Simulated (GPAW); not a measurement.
Two runs on SnO (Romarchite).

The structure is tetragonal, space group P4/nmm (No. 129). Conventional cell: a = 3.799 Å, b = 3.799 Å, c = 4.841 Å, α = 90.00°, β = 90.00°, γ = 90.00°. Nearest to Sn lie 4 O at 2.22 Å. O has 4 Sn at 2.22 Å nearest. Farther neighbours and most contacts between anions are not listed.

```
Sn O
1.0
     3.79860    0.00000    0.00000
     0.00000    3.79860    0.00000
     0.00000    0.00000    4.84080
Sn O
2 2
Direct
  0.50000 0.00000 0.23690
  0.00000 0.50000 0.76310
  0.00000 0.00000 0.00000
  0.50000 0.50000 0.00000
```

The cell and positions come from the Crystallography Open Database and are kept as given unless a step says otherwise.

The first (GPAW, G0W0 on LDA, PAW, 4×4×4 mesh, 221 bands, screening to 125 eV, Godby-Needs plasmon pole) moved the gap on the mesh from 0.15 eV to 0.23 eV.

Q: What gap does the second give (GPAW, G0W0 on LDA, PAW, 4×4×4 mesh, 221 bands, screening to 125 eV, multipole)?

0.23 eV, that is +0.01 eV from the first. These two treatments agree here; that need not hold for other pole counts or grids.

These stock PAW sets were not made for GW.

In the G0W0 run levels were corrected at 2 k points alone, so a gap called «on the mesh» is the least over those, and an edge elsewhere would be missed.

Measured cost of this study's runs, whether or not they are used above (GPAW, LDA, SnO, 4 atoms, k-mesh 4×4×4, cutoff 600 eV), all on 8 MPI ranks of Intel Xeon Platinum 8259CL at 2.50GHz (Skylake/Cascade Lake), shared host:

| run | bands | screening cutoff | frequencies | wall time |
| --- | --- | --- | --- | --- |
| states at fixed density | 231 | – | – | 36 s |
| G0W0 | 221 | 125 eV | plasmon pole | 2.6 min |
| G0W0 | 221 | 125 eV | – | 4.2 min |

Each time is that of one step. Some steps read the files of earlier runs, which need not all be listed here.

[Paths, hosts, dates, memory and timing lines, banners, echoed tables and standing remarks are left out of the program output.]

[Logs are printed without paths, hosts, clocks, repeated set-up lines and the standing remarks that a program may print on its own settings, such as how far it seeks lower states.]

[Runs of the session that timed out or met a known fault of the program may be left out.]

[Hosts, paths, dates, database ids (printed as entryN), source tags and the programs' standing remarks are cut or masked in the printed files.]
